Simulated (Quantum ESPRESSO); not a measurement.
**Angle-resolved view of the (100) face of rock-salt TaN (8-atom slab)**

How far below the vacuum do the levels of the (100) face of rock-salt TaN (8-atom slab) lie, and where along the normal do they sit? Spin–orbit coupling is left out of the bands unless a step names it.

Method: DFT, PBEsol, plane waves, ultrasoft GBRV pseudopotentials, scalar-relativistic, in Quantum ESPRESSO 7.5.

This is a report of a sequence of runs, with most program output left out.

### Step 1. Set-up

The cell holds 8 atoms: 4 N and 4 Ta. Its edges and angles: a = 3.082 Å, b = 4.358 Å, c = 19.537 Å, α = 90.0°, β = 90.0°, γ = 135.0°. It derives from TaN. How the cell was made: stoichiometric; both faces alike; atoms in the cell: 8. Regions: L1, 2 atoms (1 N and 1 Ta); L2, 2 atoms (1 N and 1 Ta); L3, 2 atoms (1 N and 1 Ta); rest, 2 atoms (1 N and 1 Ta). Vacuum lies along c.

### Step 2. Relaxation

Levels and vacuum steps follow bond lengths, so the atoms are relaxed first. 4 atoms are held to stand for the bulk.

relax.in

```
&control
  calculation = 'relax'
  prefix = 'pes'
  outdir = './tmp'
  pseudo_dir = './pp'
  tprnfor = .true.
  nstep = 45
  forc_conv_thr = 0.00117
/
&system
  ibrav = 0
  nat = 8
  ntyp = 2
  ecutwfc = 40.0
  ecutrho = 200.0
  occupations = 'smearing'
  nbnd = 45
  smearing = 'fd'
  degauss = 0.00147
  nspin = 2
  starting_magnetization(2) = -0.046
/
&electrons
  conv_thr = 4.8e-08
  mixing_beta = 0.3
  electron_maxstep = 120
  mixing_mode = 'local-TF'
/
&ions
/
ATOMIC_SPECIES
N 14.0070 n_pbesol_v1.2.uspp.F.UPF
Ta 180.9479 ta_pbesol_v1.uspp.F.UPF
CELL_PARAMETERS angstrom
 3.081571352 0.000000000 0.000000000
 -3.081571352 3.081571352 0.000000000
 0.000000000 0.000000000 19.537000000
ATOMIC_POSITIONS crystal
N 1.000000000 1.000000000 0.667297947
Ta 1.000000000 0.500000000 0.667297947
N 1.000000000 0.500000000 0.555765982 0 0 0
Ta 1.000000000 1.000000000 0.555765982 0 0 0
N 1.000000000 1.000000000 0.444234018 0 0 0
Ta 1.000000000 0.500000000 0.444234018 0 0 0
N 1.000000000 0.500000000 0.332702053
Ta 1.000000000 1.000000000 0.332702053
K_POINTS automatic
10 10 1 0 0 0
```

Command:

```
> OMP_NUM_THREADS=1 mpirun -n 4 pw.x -nk 4 -in relax.in > relax.out
```

Elapsed: 16 min, on 4 MPI ranks of Arm Neoverse V1, shared host.

The steps of the relaxation:

| step | energy less that of the first step (eV) | largest force (eV/Å) |
| --- | --- | --- |
| 1 | 0.0000 | 2.1948 |
| 2 | -0.2731 | 1.7755 |
| 3 | -0.4968 | 1.0470 |
| 4 | -0.5728 | 0.9439 |
| 5 | -0.5888 | 1.0665 |
| 6 | -0.5970 | 1.1528 |
| 7 | -0.6029 | 1.2027 |
| 8 | -0.6061 | 1.2100 |
| 9 | -0.6063 | 1.2019 |
| 10 | -0.6063 | 1.2016 |

The atoms that moved most (Å):

| atom | dx | dy | dz | length |
| --- | --- | --- | --- | --- |
| N7 | 0.000 | 0.000 | -0.172 | 0.172 |
| N1 | 0.000 | 0.000 | 0.172 | 0.172 |
| Ta8 | 0.000 | 0.000 | 0.120 | 0.120 |
| Ta2 | 0.000 | 0.000 | -0.120 | 0.120 |

Final coordinates:

```cif
data_structure
_symmetry_space_group_name_H-M 'P 1'
_symmetry_Int_Tables_number 1
_cell_length_a 3.0816
_cell_length_b 4.3580
_cell_length_c 19.5370
_cell_angle_alpha 90.000
_cell_angle_beta 90.000
_cell_angle_gamma 135.000
_cell_volume 185.52
loop_
_atom_site_label
_atom_site_type_symbol
_atom_site_fract_x
_atom_site_fract_y
_atom_site_fract_z
_atom_site_occupancy
N1 N 0.00000 0.00000 0.67609 1
Ta2 Ta 0.00000 0.50000 0.66115 1
N3 N 0.00000 0.50000 0.55577 1
Ta4 Ta 0.00000 0.00000 0.55577 1
N5 N 0.00000 0.00000 0.44423 1
Ta6 Ta 0.00000 0.50000 0.44423 1
N7 N 0.00000 0.50000 0.32391 1
Ta8 Ta 0.00000 0.00000 0.33885 1
```

This step gave:

* free energy: -8814.8305 eV
* Fermi energy: 7.954 eV

The relaxation ends 76 meV an atom lower, with a reported largest force of 1.2 eV/Å.

### Step 3. Self-consistent run

The self-consistent run comes first.

scf.in

```
&control
  calculation = 'scf'
  prefix = 'pes'
  outdir = './tmp'
  pseudo_dir = './pp'
  tprnfor = .true.
/
&system
  ibrav = 0
  nat = 8
  ntyp = 2
  ecutwfc = 40.0
  ecutrho = 200.0
  occupations = 'smearing'
  nbnd = 45
  smearing = 'fd'
  degauss = 0.00147
  nspin = 2
  starting_magnetization(2) = -0.046
/
&electrons
  conv_thr = 4.8e-08
  mixing_beta = 0.3
  electron_maxstep = 120
  mixing_mode = 'local-TF'
/
ATOMIC_SPECIES
N 14.0070 n_pbesol_v1.2.uspp.F.UPF
Ta 180.9479 ta_pbesol_v1.uspp.F.UPF
CELL_PARAMETERS angstrom
 3.081571400 0.000000000 0.000000000
 -3.081571400 3.081571400 0.000000000
 0.000000000 0.000000000 19.536999330
ATOMIC_POSITIONS crystal
N 1.000000000 1.000000000 0.676088100
Ta 1.000000000 0.500000000 0.661151980
N 1.000000000 0.500000000 0.555765980
Ta 1.000000000 1.000000000 0.555765980
N 1.000000000 1.000000000 0.444234020
Ta 1.000000000 0.500000000 0.444234020
N 1.000000000 0.500000000 0.323911900
Ta 1.000000000 1.000000000 0.338848020
K_POINTS automatic
12 12 1 0 0 0
```

Command:

```
> OMP_NUM_THREADS=1 mpirun -n 4 pw.x -nk 4 -in scf.in > scf.out
```

Run time: 2.8 min. Hardware: 4 MPI ranks.

Numbers from this step:

```
free energy  : -8814.8173 eV
Fermi energy : 7.893 eV
```

### Step 4. Planar potential and vacuum level

pp.x writes the bare plus Hartree potential and average.x takes its planar mean, whose flat part in the vacuum is the vacuum level.

pp.in

```
&inputpp
  prefix = 'pes'
  outdir = './tmp'
  filplot = 'v.dat'
  plot_num = 11
/
```

average.in

```
1
v.dat
1.0
400
3
3.779
```

Command:

```
> OMP_NUM_THREADS=1 pp.x -in pp.in > pp.out
> OMP_NUM_THREADS=1 average.x < average.in > average.out
```

Elapsed: 2.2 s, on 1 MPI rank.

This step gave:

```yaml
work_function_upper_face: 3.482 eV
work_function_lower_face: 3.482 eV
```

The planar mean, electrostatic potential oscillates, so the rows of the table below give means over windows of 1 Å about each position, cut where the curve ends. Its maxima inside the range that stand out by 2 % of the span (Å: eV): 7.6: -5.11, 9.8: -4.43, 11.9: -5.11. Its minima: 6.3: -16.4, 8.7: -17.2, 10.8: -17.2, 13.2: -16.4.

From the Fermi level. Table of planar mean, electrostatic potential by z; means over each step:

| z (Å) | planar mean, electrostatic potential (eV) |
| --- | --- |
| 0 | 3.48 |
| 1 | 3.48 |
| 2 | 3.48 |
| 3 | 3.46 |
| 4 | 3.33 |
| 5 | 1.93 |
| 6 | -10.0 |
| 7 | -9.21 |
| 8 | -8.56 |
| 9 | -12.5 |
| 10 | -6.72 |
| 11 | -13.9 |
| 12 | -6.34 |
| 13 | -13.1 |
| 14 | -2.54 |
| 15 | 2.98 |
| 16 | 3.42 |
| 17 | 3.47 |
| 18 | 3.48 |
| 19 | 3.48 |

### Step 5. Projected DOS and spectra

projwfc.x splits the states by atom and shell, which the spectra need, since each shell has its own cross section.

projwfc.in

```
&projwfc
  prefix = 'pes'
  outdir = './tmp'
  filpdos = 'pes'
  ngauss = 0
  degauss = 0.00882
  DeltaE = 0.05
  Emin = -22.11
  Emax = 19.89
/
```

Command:

```
> OMP_NUM_THREADS=1 mpirun -n 4 projwfc.x -in projwfc.in > projwfc.out
```

It took 2.9 s on 4 MPI ranks.

Numbers from this step:

```yaml
zero_of_energy: Fermi level
share_of_occupied_states_in_no_projected_shell: 0.0038 of the occupied states in the window
dos_at_the_fermi_level: 3.479 states/eV/cell
```

The DOS has structure finer than the step of the table below, so its rows give means over 1 eV, whole bins alone (the curve runs from -20.3 to 1.07 eV). Peaks (eV: height): total -15.4: 4.65, -6.7: 7.8, -5.3: 9.74, -0.1: 4.46; N 2p -6.7: 4.67, -5.3: 5.53, -3.2: 1.00, -0.8: 0.773; Ta 5d -5.3: 3.24, -0.8: 2.54, -0.1: 3.41, 0.6: 3.10; Ta 6p -17.1: 0.829, -16.7: 0.602, -15.4: 0.790, -5.3: 0.783; Ta 6s -17.1: 0.260, -9.2: 0.234, -8.4: 0.317, -7.9: 0.333.

Table of DOS by E, zero at the Fermi level; means over each step; values in states/eV/cell:

| E (eV) | total | N 2p | Ta 5d | Ta 6p | Ta 6s | N 2s |
| --- | --- | --- | --- | --- | --- | --- |
| -19 | 0.0308 | 4.4e-5 | 6.7e-4 | 0.00480 | 0.0113 | 0.0139 |
| -18 | 0.750 | 0.00210 | 0.0750 | 0.166 | 0.138 | 0.369 |
| -17 | 3.04 | 0.00576 | 0.559 | 0.546 | 0.156 | 1.77 |
| -16 | 2.41 | 0.0148 | 0.416 | 0.370 | 0.145 | 1.46 |
| -15 | 1.77 | 0.0114 | 0.205 | 0.348 | 0.0420 | 1.16 |
| -14 | 3.9e-5 | 0 | 0 | 1.0e-5 | 0 | 2.7e-5 |
| -13 | 0 | 0 | 0 | 0 | 0 | 0 |
| -12 | 0 | 0 | 0 | 0 | 0 | 0 |
| -11 | 0 | 0 | 0 | 0 | 0 | 0 |
| -10 | 0.542 | 0.256 | 0.187 | 0.0178 | 0.0723 | 0.00902 |
| -9 | 1.96 | 0.990 | 0.597 | 0.117 | 0.212 | 0.0414 |
| -8 | 3.32 | 1.78 | 0.978 | 0.239 | 0.256 | 0.0558 |
| -7 | 6.61 | 3.89 | 2.07 | 0.437 | 0.138 | 0.0572 |
| -6 | 4.91 | 2.87 | 1.64 | 0.280 | 0.0522 | 0.0557 |
| -5 | 6.09 | 3.48 | 2.08 | 0.422 | 0.0433 | 0.0444 |
| -4 | 1.06 | 0.599 | 0.410 | 0.0290 | 0.00634 | 0.00924 |
| -3 | 1.23 | 0.463 | 0.728 | 0.0185 | 0.00795 | 0.00666 |
| -2 | 1.73 | 0.400 | 1.25 | 0.0294 | 0.0178 | 0.0106 |
| -1 | 2.82 | 0.556 | 2.09 | 0.0747 | 0.0339 | 0.0251 |
| 0 | 3.25 | 0.398 | 2.48 | 0.209 | 0.0766 | 0.0443 |

Sums over each group's atoms; a table of it gives point samples, which can step over narrow peaks. Table of DOS of the group by E, zero at the Fermi level; 7 of 20 lines; values in states/eV:

| E (eV) | layer 2: Ta 5d | layer 3: Ta 5d | layer 1: N 2p | other layers: N 2p | layer 2: N 2p | layer 3: N 2p | layer 1: Ta 5d |
| --- | --- | --- | --- | --- | --- | --- | --- |
| -19 | 7.9e-7 | 7.9e-7 | 0 | 0 | 0 | 0 | 0 |
| -18 | 0.00879 | 0.00879 | 2.0e-4 | 2.0e-4 | 7.5e-4 | 7.5e-4 | 0.00441 |
| -17 | 0.268 | 0.268 | 5.9e-4 | 5.9e-4 | 0.00279 | 0.00279 | 0.0621 |
| -16 | 0.0252 | 0.0252 | 0.00574 | 0.00574 | 4.4e-4 | 4.4e-4 | 0.130 |
| -15 | 0.0170 | 0.0170 | 0.00484 | 0.00484 | 3.9e-4 | 3.9e-4 | 0.0476 |
| -14 | 0 | 0 | 0 | 0 | 0 | 0 | 0 |
| -13 | 0 | 0 | 0 | 0 | 0 | 0 | 0 |
| -12 | 0 | 0 | 0 | 0 | 0 | 0 | 0 |
| -11 | 0 | 0 | 0 | 0 | 0 | 0 | 0 |
| -10 | 0.0873 | 0.0873 | 0.00835 | 0.00835 | 0.145 | 0.145 | 0.0273 |
| -9 | 0.187 | 0.187 | 0.0218 | 0.0218 | 0.389 | 0.389 | 0.0611 |
| -8 | 0.289 | 0.289 | 0.200 | 0.200 | 0.656 | 0.656 | 0.152 |
| -7 | 0.692 | 0.692 | 0.377 | 0.377 | 1.74 | 1.74 | 0.427 |
| -6 | 0.203 | 0.203 | 0.924 | 0.924 | 0.373 | 0.373 | 0.557 |
| -5 | 0.405 | 0.405 | 1.82 | 1.82 | 0.259 | 0.259 | 0.735 |
| -4 | 0.0577 | 0.0577 | 0.151 | 0.151 | 0.0208 | 0.0208 | 0.0570 |
| -3 | 0.181 | 0.181 | 0.104 | 0.104 | 0.0343 | 0.0343 | 0.101 |
| -2 | 0.400 | 0.400 | 0.129 | 0.129 | 0.0770 | 0.0770 | 0.228 |
| -1 | 0.523 | 0.523 | 0.154 | 0.154 | 0.155 | 0.155 | 0.572 |
| 0 | 0.691 | 0.691 | 0.142 | 0.142 | 0.0918 | 0.0918 | 0.628 |

Simulated valence spectra by photon energy, shown to 13 eV, since a deeper line would dwarf them at some energies; the 100 % can be that line's tail at the edge; this run's widths, added to any smearing of the DOS itself: Gaussian 0.15 eV, Lorentzian 0.2 eV. The intensity by binding energy, zero at the Fermi level; values in % of the maximum within 13 eV:

| binding energy (eV) | 21.2 eV | 40.8 eV | 250 eV | 1486.7 eV | 5950 eV |
| --- | --- | --- | --- | --- | --- |
| -1 | 1.24 | 1.03 | 0.740 | 2.28 | 2.29 |
| 0 | 27.8 | 22.2 | 12.6 | 56.8 | 57.6 |
| 1 | 41.2 | 33.5 | 20.7 | 78.2 | 78.1 |
| 2 | 25.0 | 20.5 | 13.2 | 45.5 | 45.4 |
| 3 | 15.7 | 13.6 | 10.3 | 24.8 | 24.7 |
| 4 | 13.8 | 13.5 | 13.2 | 15.1 | 14.9 |
| 5 | 84.6 | 84.6 | 83.0 | 83.6 | 83.6 |
| 6 | 61.5 | 60.2 | 61.3 | 62.1 | 61.9 |
| 7 | 83.6 | 76.0 | 84.2 | 82.4 | 83.6 |
| 8 | 38.6 | 35.3 | 42.4 | 40.2 | 43.8 |
| 9 | 20.1 | 17.9 | 22.6 | 23.0 | 25.4 |
| 10 | 8.11 | 7.13 | 8.73 | 10.1 | 11.2 |
| 11 | 0.838 | 0.821 | 1.41 | 1.14 | 1.16 |
| 12 | - | 0.512 | 1.34 | 0.809 | 0.771 |

Maxima picked by a test of local sharpness, so broad peaks and shoulders can be missing; peaks within 0.45 eV of a curve's cut are left out. Valence peaks, by row, the first 40 of 56 rows:

| photon energy (eV) | binding energy (eV) | height (% of the maximum within 13 eV) | main shell | its share (%) |
| --- | --- | --- | --- | --- |
| 21.2 | 9.753 | 12.1 | N 2p | 52.97 |
| 21.2 | 8.503 | 31.79 | N 2p | 57.68 |
| 21.2 | 6.703 | 87.6 | N 2p | 59.6 |
| 21.2 | 5.303 | 100 | N 2p | 58.32 |
| 21.2 | 3.603 | 18.56 | Ta 5d | 50.16 |
| 21.2 | 3.253 | 19.75 | Ta 5d | 55.4 |
| 21.2 | 2.653 | 21.53 | Ta 5d | 70.6 |
| 21.2 | 0.853 | 42.53 | Ta 5d | 81.23 |
| 21.2 | 0.203 | 42.92 | Ta 5d | 87.3 |
| 40.8 | 17.1 | 18.42 | N 2s | 60.23 |
| 40.8 | 15.55 | 24.45 | N 2s | 65.59 |
| 40.8 | 9.753 | 10.63 | N 2p | 60.2 |
| 40.8 | 8.453 | 29.05 | N 2p | 65.02 |
| 40.8 | 6.703 | 80.64 | N 2p | 67.2 |
| 40.8 | 5.303 | 100 | N 2p | 67.94 |
| 40.8 | 3.653 | 17.69 | N 2p | 62.06 |
| 40.8 | 3.253 | 18.13 | N 2p | 55.5 |
| 40.8 | 2.653 | 18.2 | Ta 5d | 60.81 |
| 40.8 | 0.853 | 34.61 | Ta 5d | 74.58 |
| 40.8 | 0.203 | 34.23 | Ta 5d | 81.97 |
| 250 | 17.05 | 170.9 | N 2s | 97.73 |
| 250 | 15.5 | 211.3 | N 2s | 98.16 |
| 250 | 9.753 | 13.07 | N 2p | 68.82 |
| 250 | 9.153 | 22.94 | N 2p | 68.39 |
| 250 | 8.503 | 36.37 | N 2p | 70.97 |
| 250 | 6.703 | 87.07 | N 2p | 84.49 |
| 250 | 5.303 | 100 | N 2p | 83.3 |
| 250 | 3.653 | 16.73 | N 2p | 80.61 |
| 250 | 3.253 | 15.99 | N 2p | 78.2 |
| 250 | 2.653 | 13.19 | N 2p | 67.88 |
| 250 | 0.853 | 21.49 | N 2p | 51.99 |
| 250 | 0.203 | 19.45 | Ta 5d | 41.98 |
| 1487 | 17.1 | 65.78 | N 2s | 60.73 |
| 1487 | 15.55 | 71.3 | N 2s | 65.14 |
| 1487 | 9.753 | 15.02 | Ta 5d | 87.2 |
| 1487 | 9.203 | 23.89 | Ta 5d | 86.38 |
| 1487 | 8.503 | 35.52 | Ta 5d | 86.19 |
| 1487 | 6.703 | 85.82 | Ta 5d | 93.45 |
| 1487 | 6.053 | 62.39 | Ta 5d | 94.1 |
| 1487 | 5.303 | 100 | Ta 5d | 93.76 |

The intensity has structure finer than the step of the table below, so its rows give means over 1 eV, whole bins alone (the curve runs from -20.3 to 1.47 eV). Peaks (eV: height): N K -6.7: 91.1, -5.2: 99.8; N K, E along x -6.6: 98.9, -5.2: 78.8; N K, E along y -6.6: 98.9, -5.2: 78.8; N K, E along z -7.1: 82.9, -5.2: 142; Ta L-beta5 -5.8: 100.0.

Shapes are the site's partial DOS without matrix elements, which overweights lines from ligand s bands. The intensity by emission energy less the core level's binding energy, zero at the Fermi level; means over each step; values in % of the unpolarised maximum:

| emission energy less the core level's binding energy (eV) | N K | N K, E along x | N K, E along y | N K, E along z | Ta L-beta5 |
| --- | --- | --- | --- | --- | --- |
| -19 | 0.0441 | 0.0447 | 0.0447 | 0.0429 | 13.4 |
| -18 | 0.0953 | 0.106 | 0.106 | 0.0736 | 17.6 |
| -17 | 0.185 | 0.194 | 0.194 | 0.167 | 21.5 |
| -16 | 0.385 | 0.196 | 0.196 | 0.765 | 23.2 |
| -15 | 0.332 | 0.165 | 0.165 | 0.665 | 22.8 |
| -14 | 0.126 | 0.124 | 0.124 | 0.129 | 22.1 |
| -13 | 0.167 | 0.171 | 0.171 | 0.157 | 23.3 |
| -12 | 0.253 | 0.264 | 0.264 | 0.231 | 27.3 |
| -11 | 0.508 | 0.549 | 0.549 | 0.428 | 34.9 |
| -10 | 6.56 | 7.85 | 7.85 | 3.98 | 46.7 |
| -9 | 21.6 | 23.7 | 23.7 | 17.3 | 62.1 |
| -8 | 40.2 | 37.8 | 37.8 | 44.9 | 79.0 |
| -7 | 81.3 | 85.8 | 85.8 | 72.3 | 93.0 |
| -6 | 66.4 | 74.6 | 74.6 | 49.8 | 99.4 |
| -5 | 71.6 | 61.1 | 61.1 | 92.6 | 97.4 |
| -4 | 15.1 | 15.2 | 15.2 | 15.0 | 91.3 |
| -3 | 10.6 | 9.97 | 9.97 | 12.0 | 87.8 |
| -2 | 9.43 | 9.55 | 9.55 | 9.19 | 86.9 |
| -1 | 12.0 | 12.8 | 12.8 | 10.5 | 82.2 |
| 0 | 5.15 | 4.78 | 4.78 | 5.67 | 68.9 |

Recipe: projected DOS times atomic cross section and asymmetry factor (linear light, 30° from the polarisation), occupied states only, Fermi edge at 20 K, a Lorentzian width of 0.2 eV growing by 0 eV per eV of binding energy, and a resolution of 0.15 eV. Each atom is damped by exp[−depth/(λ cos θ)], θ = 0° from the normal, λ from the universal curve. The files freeze Ta 4f, so the spectra stop above those lines. Curves are cut 10 eV under the photon energy, above any shell that the free atom's threshold puts out of reach, or at the lower edge of the window: 11.2 eV at 21.2 eV, 20.4 eV at 40.8 eV, 20.4 eV at 250 eV, 20.4 eV at 1486.7 eV and 20.4 eV at 5950 eV. Matrix elements of the solid and inelastic losses aren't modelled, nor non-dipole terms, which matter above 3 keV.

How the area divides among the shells (%):

| shell | 21.2 eV | 40.8 eV | 250 eV | 1486.7 eV | 5950 eV |
| --- | --- | --- | --- | --- | --- |
| N 2s | 0.0 | 7.9 | 57.2 | 16.0 | 9.5 |
| N 2p | 48.2 | 51.1 | 35.1 | 1.3 | 0.2 |
| Ta 6s | 0.0 | 0.0 | 1.0 | 1.7 | 4.9 |
| Ta 6p | 0.5 | 0.3 | 0.4 | 1.4 | 3.6 |
| Ta 5d | 51.3 | 40.6 | 6.3 | 79.7 | 81.9 |

At the Fermi level the DOS is 3.48 states/eV a cell, and on the broadened curves Ta 5d holds 74 % of the total there.

(Part 1 of 2 ends here.)

[Logs are printed without paths, hosts, clocks, repeated set-up lines and the standing remarks that a program may print on its own settings, such as how far it seeks lower states.]

[Hosts, paths, dates, database ids (printed as entryN), source tags and the programs' standing remarks are cut or masked in the printed files.]

[Maps of the electrostatic potential energy from the unnamed code leave out the sawtooth potential of an applied field or a dipole correction, so their vacuum need not be flat; work functions include it.]
